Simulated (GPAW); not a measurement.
**BN: what the settings do to the optical spectrum**

How far do the settings move the optical read-outs of BN? The cell comes from an older database entry, whose edges can differ from later determinations, mostly by under a per cent.

Main program and level: GPAW 26.7.0; DFT, PBE, plane-wave PAW (GPAW data sets), scalar-relativistic, RPA, optical limit.

The database entry behind the starting cell has ideal inner coordinates that were not refined, so it need not match the best structure at ambient conditions.

## 1. The structure

The structure is hexagonal, space group P6_3mc (No. 186). Conventional cell: a = 2.536 Å, b = 2.536 Å, c = 4.199 Å, α = 90.00°, β = 90.00°, γ = 120.00°. Nearest to N lie 4 B at 1.56 to 1.57 Å. B has 4 N at 1.56 to 1.57 Å nearest. Farther neighbours and most contacts between anions are not listed.

As a file:

```cif
data_structure
_symmetry_space_group_name_H-M 'P 1'
_symmetry_Int_Tables_number 1
_cell_length_a 2.5360
_cell_length_b 2.5360
_cell_length_c 4.1990
_cell_angle_alpha 90.000
_cell_angle_beta 90.000
_cell_angle_gamma 120.000
_cell_volume 23.39
loop_
_atom_site_label
_atom_site_type_symbol
_atom_site_fract_x
_atom_site_fract_y
_atom_site_fract_z
_atom_site_occupancy
N1 N 0.33333 0.66667 0.87500 1
N2 N 0.66667 0.33333 0.37500 1
B3 B 0.33333 0.66667 0.50000 1
B4 B 0.66667 0.33333 0.00000 1
```

## 2. Dielectric function, RPA

Local fields let the induced charge screen the field inside the cell, which as a rule lowers ε, most along directions where the density is uneven.

df.py reads:

```python
from gpaw.response.df import DielectricFunction

df = DielectricFunction('full.gpw', frequencies={'type': 'nonlinear', 'domega0': 0.03, 'omega2': 8},
                        ecut=50,
                        eta=0.15,
                        nbands=22,
                        txt='df.txt')
for direction in ['x', 'z']:
    df.get_dielectric_function(xc='RPA', direction=direction, filename=f'df_{direction}.csv')
```

Launch:

```
$ OMP_NUM_THREADS=1 python df.py
```

Numbers of over 12 decimals in the logs are rounded to 6 here.

The log of the run:

```text
Using integrator: PointIntegrator
NonLinearFrequencyDescriptor(from 0.000 to 52.232 eV, 471 points)
Nonperiodic BCs:  [False False False]
Using integrator: PointIntegrator
NonLinearFrequencyDescriptor(from 0.000 to 52.232 eV, 471 points)
Nonperiodic BCs:  [False False False]

Calculating chi0 body with:
    Ground state adapter containing:
    Number of spins: 1
    Number of kpoints: 1575
    Number of irreducible kpoints: 165
    Number of completely occupied states: 8
    Number of partially occupied states: 8

    Linear response parametrization:
    q_c: [0.0, 0.0, 0.0]
[...]
Calculating chi0 optical extensions with:
    Ground state adapter containing:
    Number of spins: 1
    Number of kpoints: 1575
    Number of irreducible kpoints: 165
    Number of completely occupied states: 8
    Number of partially occupied states: 8

    Linear response parametrization:
    Number of frequency points: 471
    Planewave cutoff: 50.0
    Number of bands: 22
    Number of planewaves: 23
    Broadening (eta): 0.15
Integrating chi0 head and wings.

Symmetries of q_c:
    Direct symmetries (Uq -> q): 6
    Indirect symmetries (TUq -> q): 6
In total 12 allowed symmetries.

165 groups of equivalent kpoints. 89.523810% reduction.

Integral kind: spectral function wings
```

It took 4.8 s on 1 thread of Intel Xeon Platinum 8559C (Emerald Rapids), shared host; peak memory 0.21 GiB.

Numbers from this step:

| Property | Result |
| --- | --- |
| electronic dielectric constant ε∞, mean over x, y and z (by symmetry where fewer were run) | 4.513 |
| main peak of Im epsilon, first axis | 11.61 eV |

Values under the direct gap are tails of Lorentzian lines. Table of Im ε by photon energy; read off at these points:

| photon energy (eV) | E ∥ x | E ∥ z |
| --- | --- | --- |
| 0.000 | 0 | 0 |
| 0.250 | 0.00160 | 0.00184 |
| 0.500 | 0.00322 | 0.00369 |
| 0.750 | 0.00485 | 0.00556 |
| 1.000 | 0.00650 | 0.00746 |
| 1.250 | 0.00820 | 0.00941 |
| 1.500 | 0.00993 | 0.0114 |
| 1.750 | 0.0117 | 0.0135 |
| 2.000 | 0.0136 | 0.0157 |
| 2.250 | 0.0155 | 0.0179 |
| 2.500 | 0.0176 | 0.0203 |
| 2.750 | 0.0197 | 0.0229 |
| 3.000 | 0.0220 | 0.0256 |
| 3.250 | 0.0244 | 0.0285 |
| 3.500 | 0.0270 | 0.0316 |
| 3.750 | 0.0298 | 0.0350 |
| 4.000 | 0.0328 | 0.0388 |
| 4.250 | 0.0361 | 0.0429 |
| 4.500 | 0.0398 | 0.0474 |
| 4.750 | 0.0437 | 0.0525 |
| 5.000 | 0.0482 | 0.0582 |
| 5.250 | 0.0531 | 0.0646 |
| 5.500 | 0.0586 | 0.0720 |
| 5.750 | 0.0649 | 0.0806 |
| 6.000 | 0.0721 | 0.0906 |
| 6.250 | 0.0805 | 0.102 |
| 6.500 | 0.0902 | 0.117 |
| 6.750 | 0.102 | 0.134 |
| 7.000 | 0.116 | 0.157 |
| 7.250 | 0.133 | 0.186 |
| 7.500 | 0.155 | 0.225 |
| 7.750 | 0.184 | 0.282 |
| 8.000 | 0.226 | 0.375 |
| 8.250 | 0.302 | 0.570 |
| 8.500 | 0.473 | 1.13 |
| 8.750 | 0.698 | 2.15 |
| 9.000 | 1.07 | 3.30 |
| 9.250 | 1.52 | 3.90 |
| 9.500 | 2.15 | 5.44 |
| 9.750 | 3.11 | 7.50 |
| 10.000 | 4.78 | 9.50 |
| 10.250 | 6.99 | 11.8 |
| 10.500 | 9.76 | 10.9 |
| 10.750 | 12.1 | 10.4 |
| 11.000 | 12.2 | 12.1 |
| 11.103 | 12.3 | 12.4 |
| 11.250 | 12.3 | 11.4 |
| 11.500 | 12.3 | 10.5 |
| 11.633 | 12.4 | 9.55 |
| 11.750 | 11.9 | 8.78 |
| 12.000 | 10.0 | 6.35 |
| 12.250 | 10.1 | 7.48 |
| 12.500 | 9.62 | 7.92 |
| 12.750 | 8.08 | 7.97 |
| 13.000 | 7.22 | 7.15 |
| 13.250 | 6.89 | 7.19 |
| 13.500 | 7.19 | 8.62 |
| 13.599 | 7.60 | 8.99 |
| 13.750 | 7.85 | 8.55 |

The Im ε (E ∥ x) has its highest peak at 11.6 eV. 

## 3. Scissors of 0.4 eV

A scissors shift moves all empty bands up rigidly, as a cheap stand-in for the quasiparticle correction.

df.py, as its differences from that of step 2:

```diff
@@ -6,2 +6,3 @@
                         nbands=22,
+                        eshift=0.4,
                         txt='df.txt')
```

Launch:

```
$ OMP_NUM_THREADS=1 python df.py
```

The log of the run:

```text
Using integrator: PointIntegrator
NonLinearFrequencyDescriptor(from 0.000 to 52.232 eV, 471 points)
Nonperiodic BCs:  [False False False]
Using integrator: PointIntegrator
NonLinearFrequencyDescriptor(from 0.000 to 52.232 eV, 471 points)
Nonperiodic BCs:  [False False False]

Calculating chi0 body with:
    Ground state adapter containing:
    Number of spins: 1
    Number of kpoints: 1575
    Number of irreducible kpoints: 165
    Number of completely occupied states: 8
    Number of partially occupied states: 8

    Linear response parametrization:
    q_c: [0.0, 0.0, 0.0]
[...]
Calculating chi0 optical extensions with:
    Ground state adapter containing:
    Number of spins: 1
    Number of kpoints: 1575
    Number of irreducible kpoints: 165
    Number of completely occupied states: 8
    Number of partially occupied states: 8

    Linear response parametrization:
    Number of frequency points: 471
    Planewave cutoff: 50.0
    Number of bands: 22
    Number of planewaves: 23
    Broadening (eta): 0.15
Integrating chi0 head and wings.

Symmetries of q_c:
    Direct symmetries (Uq -> q): 6
    Indirect symmetries (TUq -> q): 6
In total 12 allowed symmetries.

165 groups of equivalent kpoints. 89.523810% reduction.

Integral kind: spectral function wings
```

Elapsed: 4.8 s, on 1 thread; peak memory 0.21 GiB.

Read-outs, printed or worked out from the files:

```
electronic dielectric constant ε∞, mean over x, y and z (by symmetry where fewer were run) : 4.409
main peak of Im epsilon, first axis                                                        : 12.01 eV
```

The runs together, line E ∥ x. Im ε, E ∥ x against photon energy; read off at these points:

| photon energy (eV) | base run | scissors of 0.4 eV |
| --- | --- | --- |
| 0.00 | 0 | 0 |
| 0.50 | 0.00322 | 0.00292 |
| 1.00 | 0.00650 | 0.00589 |
| 1.50 | 0.00993 | 0.00899 |
| 2.00 | 0.0136 | 0.0123 |
| 2.50 | 0.0176 | 0.0158 |
| 3.00 | 0.0220 | 0.0198 |
| 3.50 | 0.0270 | 0.0242 |
| 4.00 | 0.0328 | 0.0292 |
| 4.50 | 0.0398 | 0.0351 |
| 5.00 | 0.0482 | 0.0422 |
| 5.50 | 0.0586 | 0.0509 |
| 6.00 | 0.0721 | 0.0619 |
| 6.50 | 0.0902 | 0.0761 |
| 7.00 | 0.116 | 0.0953 |
| 7.50 | 0.155 | 0.123 |
| 8.00 | 0.226 | 0.166 |
| 8.50 | 0.473 | 0.251 |
| 9.00 | 1.07 | 0.561 |
| 9.50 | 2.15 | 1.22 |
| 10.00 | 4.78 | 2.38 |
| 10.50 | 9.76 | 5.46 |
| 11.00 | 12.2 | 11.3 |
| 11.50 | 12.3 | 12.3 |
| 11.63 | 12.4 | 12.3 |
| 12.00 | 10.0 | 12.4 |
| 12.50 | 9.62 | 9.96 |
| 13.00 | 7.22 | 9.09 |
| 13.50 | 7.19 | 7.04 |
| 13.77 | 7.86 | 6.85 |

ε∞ goes from 4.51 to 4.41 and the main peak goes from 11.6 to 12.0 eV, at about the same cost.

## 4. Scissors of 0.8 eV

The gap is opened by hand; the transitions move up and the static response falls.

df.py, as its differences from that of step 3:

```diff
@@ -6,3 +6,3 @@
                         nbands=22,
-                        eshift=0.4,
+                        eshift=0.8,
                         txt='df.txt')
```

Launch:

```
$ OMP_NUM_THREADS=1 python df.py
```

The log of the run:

```text
Using integrator: PointIntegrator
NonLinearFrequencyDescriptor(from 0.000 to 52.232 eV, 471 points)
Nonperiodic BCs:  [False False False]
Using integrator: PointIntegrator
NonLinearFrequencyDescriptor(from 0.000 to 52.232 eV, 471 points)
Nonperiodic BCs:  [False False False]

Calculating chi0 body with:
    Ground state adapter containing:
    Number of spins: 1
    Number of kpoints: 1575
    Number of irreducible kpoints: 165
    Number of completely occupied states: 8
    Number of partially occupied states: 8

    Linear response parametrization:
    q_c: [0.0, 0.0, 0.0]
[...]
Calculating chi0 optical extensions with:
    Ground state adapter containing:
    Number of spins: 1
    Number of kpoints: 1575
    Number of irreducible kpoints: 165
    Number of completely occupied states: 8
    Number of partially occupied states: 8

    Linear response parametrization:
    Number of frequency points: 471
    Planewave cutoff: 50.0
    Number of bands: 22
    Number of planewaves: 23
    Broadening (eta): 0.15
Integrating chi0 head and wings.

Symmetries of q_c:
    Direct symmetries (Uq -> q): 6
    Indirect symmetries (TUq -> q): 6
In total 12 allowed symmetries.

165 groups of equivalent kpoints. 89.523810% reduction.

Integral kind: spectral function wings
```

The job ended after 4.9 s (1 thread; peak memory 0.21 GiB).

Numbers from this step:

```
electronic dielectric constant ε∞, mean over x, y and z (by symmetry where fewer were run) : 4.311
main peak of Im epsilon, first axis                                                        : 12.40 eV
```

The runs together, line E ∥ x. Im ε, E ∥ x against photon energy; read off at these points:

| photon energy (eV) | base run | scissors of 0.8 eV |
| --- | --- | --- |
| 0.00 | 0 | 0 |
| 0.50 | 0.00322 | 0.00265 |
| 1.00 | 0.00650 | 0.00535 |
| 1.50 | 0.00993 | 0.00816 |
| 2.00 | 0.0136 | 0.0111 |
| 2.50 | 0.0176 | 0.0143 |
| 3.00 | 0.0220 | 0.0178 |
| 3.50 | 0.0270 | 0.0217 |
| 4.00 | 0.0328 | 0.0261 |
| 4.50 | 0.0398 | 0.0313 |
| 5.00 | 0.0482 | 0.0373 |
| 5.50 | 0.0586 | 0.0446 |
| 6.00 | 0.0721 | 0.0536 |
| 6.50 | 0.0902 | 0.0651 |
| 7.00 | 0.116 | 0.0801 |
| 7.50 | 0.155 | 0.101 |
| 8.00 | 0.226 | 0.130 |
| 8.50 | 0.473 | 0.179 |
| 9.00 | 1.07 | 0.283 |
| 9.50 | 2.15 | 0.648 |
| 10.00 | 4.78 | 1.40 |
| 10.50 | 9.76 | 2.79 |
| 11.00 | 12.2 | 6.45 |
| 11.50 | 12.3 | 12.0 |
| 11.63 | 12.4 | 12.1 |
| 12.00 | 10.0 | 12.2 |
| 12.42 | 9.92 | 12.4 |
| 12.50 | 9.62 | 12.3 |
| 13.00 | 7.22 | 10.0 |
| 13.50 | 7.19 | 8.43 |
| 13.77 | 7.86 | 7.31 |

ε∞ goes from 4.51 to 4.31 and the main peak goes from 11.6 to 12.4 eV, at about the same cost.

## 5. Scissors of 1.2 eV

df.py, as its differences from that of step 4:

```diff
@@ -6,3 +6,3 @@
                         nbands=22,
-                        eshift=0.8,
+                        eshift=1.2,
                         txt='df.txt')
```

Launch:

```
$ OMP_NUM_THREADS=1 python df.py
```

The log of the run:

```text
Using integrator: PointIntegrator
NonLinearFrequencyDescriptor(from 0.000 to 52.232 eV, 471 points)
Nonperiodic BCs:  [False False False]
Using integrator: PointIntegrator
NonLinearFrequencyDescriptor(from 0.000 to 52.232 eV, 471 points)
Nonperiodic BCs:  [False False False]

Calculating chi0 body with:
    Ground state adapter containing:
    Number of spins: 1
    Number of kpoints: 1575
    Number of irreducible kpoints: 165
    Number of completely occupied states: 8
    Number of partially occupied states: 8

    Linear response parametrization:
    q_c: [0.0, 0.0, 0.0]
[...]
Calculating chi0 optical extensions with:
    Ground state adapter containing:
    Number of spins: 1
    Number of kpoints: 1575
    Number of irreducible kpoints: 165
    Number of completely occupied states: 8
    Number of partially occupied states: 8

    Linear response parametrization:
    Number of frequency points: 471
    Planewave cutoff: 50.0
    Number of bands: 22
    Number of planewaves: 23
    Broadening (eta): 0.15
Integrating chi0 head and wings.

Symmetries of q_c:
    Direct symmetries (Uq -> q): 6
    Indirect symmetries (TUq -> q): 6
In total 12 allowed symmetries.

165 groups of equivalent kpoints. 89.523810% reduction.

Integral kind: spectral function wings
```

The job ended after 4.9 s (1 thread; peak memory 0.21 GiB).

Numbers from this step:

- electronic dielectric constant ε∞, mean over x, y and z (by symmetry where fewer were run): 4.219
- main peak of Im epsilon, first axis: 12.80 eV

The runs together, line E ∥ x. Im ε, E ∥ x against photon energy; read off at these points:

| photon energy (eV) | base run | scissors of 1.2 eV |
| --- | --- | --- |
| 0.000 | 0 | 0 |
| 0.250 | 0.00160 | 0.00121 |
| 0.500 | 0.00322 | 0.00242 |
| 0.750 | 0.00485 | 0.00364 |
| 1.000 | 0.00650 | 0.00488 |
| 1.250 | 0.00820 | 0.00614 |
| 1.500 | 0.00993 | 0.00743 |
| 1.750 | 0.0117 | 0.00876 |
| 2.000 | 0.0136 | 0.0101 |
| 2.250 | 0.0155 | 0.0115 |
| 2.500 | 0.0176 | 0.0130 |
| 2.750 | 0.0197 | 0.0145 |
| 3.000 | 0.0220 | 0.0161 |
| 3.250 | 0.0244 | 0.0178 |
| 3.500 | 0.0270 | 0.0196 |
| 3.750 | 0.0298 | 0.0215 |
| 4.000 | 0.0328 | 0.0235 |
| 4.250 | 0.0361 | 0.0257 |
| 4.500 | 0.0398 | 0.0280 |
| 4.750 | 0.0437 | 0.0305 |
| 5.000 | 0.0482 | 0.0332 |
| 5.250 | 0.0531 | 0.0362 |
| 5.500 | 0.0586 | 0.0394 |
| 5.750 | 0.0649 | 0.0430 |
| 6.000 | 0.0721 | 0.0470 |
| 6.250 | 0.0805 | 0.0514 |
| 6.500 | 0.0902 | 0.0564 |
| 6.750 | 0.102 | 0.0620 |
| 7.000 | 0.116 | 0.0684 |
| 7.250 | 0.133 | 0.0757 |
| 7.500 | 0.155 | 0.0842 |
| 7.750 | 0.184 | 0.0942 |
| 8.000 | 0.226 | 0.106 |
| 8.250 | 0.302 | 0.121 |
| 8.500 | 0.473 | 0.139 |
| 8.750 | 0.698 | 0.162 |
| 9.000 | 1.07 | 0.193 |
| 9.250 | 1.52 | 0.239 |
| 9.500 | 2.15 | 0.327 |
| 9.750 | 3.11 | 0.519 |
| 10.000 | 4.78 | 0.763 |
| 10.250 | 6.99 | 1.14 |
| 10.500 | 9.76 | 1.64 |
| 10.750 | 12.1 | 2.27 |
| 11.000 | 12.2 | 3.49 |
| 11.250 | 12.3 | 5.08 |
| 11.500 | 12.3 | 7.49 |
| 11.633 | 12.4 | 8.73 |
| 11.750 | 11.9 | 10.6 |
| 12.000 | 10.0 | 12.1 |
| 12.250 | 10.1 | 12.3 |
| 12.500 | 9.62 | 12.4 |
| 12.750 | 8.08 | 12.4 |
| 12.833 | 7.71 | 12.4 |
| 13.000 | 7.22 | 11.4 |
| 13.250 | 6.89 | 10.0 |
| 13.500 | 7.19 | 10.2 |
| 13.750 | 7.85 | 9.35 |

ε∞ goes from 4.51 to 4.22 and the main peak goes from 11.6 to 12.8 eV, at about the same cost.

## 6. Scissors of 1.6 eV

df.py, as its differences from that of step 5:

```diff
@@ -6,3 +6,3 @@
                         nbands=22,
-                        eshift=1.2,
+                        eshift=1.6,
                         txt='df.txt')
```

Launch:

```
$ OMP_NUM_THREADS=1 python df.py
```

The log of the run:

```text
Using integrator: PointIntegrator
NonLinearFrequencyDescriptor(from 0.000 to 52.232 eV, 471 points)
Nonperiodic BCs:  [False False False]
Using integrator: PointIntegrator
NonLinearFrequencyDescriptor(from 0.000 to 52.232 eV, 471 points)
Nonperiodic BCs:  [False False False]

Calculating chi0 body with:
    Ground state adapter containing:
    Number of spins: 1
    Number of kpoints: 1575
    Number of irreducible kpoints: 165
    Number of completely occupied states: 8
    Number of partially occupied states: 8

    Linear response parametrization:
    q_c: [0.0, 0.0, 0.0]
[...]
Calculating chi0 optical extensions with:
    Ground state adapter containing:
    Number of spins: 1
    Number of kpoints: 1575
    Number of irreducible kpoints: 165
    Number of completely occupied states: 8
    Number of partially occupied states: 8

    Linear response parametrization:
    Number of frequency points: 471
    Planewave cutoff: 50.0
    Number of bands: 22
    Number of planewaves: 23
    Broadening (eta): 0.15
Integrating chi0 head and wings.

Symmetries of q_c:
    Direct symmetries (Uq -> q): 6
    Indirect symmetries (TUq -> q): 6
In total 12 allowed symmetries.

165 groups of equivalent kpoints. 89.523810% reduction.

Integral kind: spectral function wings
```

Wall time 5 s (1 thread); peak memory 0.21 GiB.

Numbers from this step:

```
electronic dielectric constant ε∞, mean over x, y and z (by symmetry where fewer were run) : 4.132
main peak of Im epsilon, first axis                                                        : 13.19 eV
```

(Part 1 of 2 ends here.)

[Machine, clock and banner lines and Python warnings are left out of the logs.]

[Logs are printed without paths, hosts, clocks, repeated set-up lines and the standing remarks that a program may print on its own settings, such as how far it seeks lower states.]

[Hosts, paths, dates, database ids (printed as entryN), source tags and the programs' standing remarks are cut or masked in the printed files.]
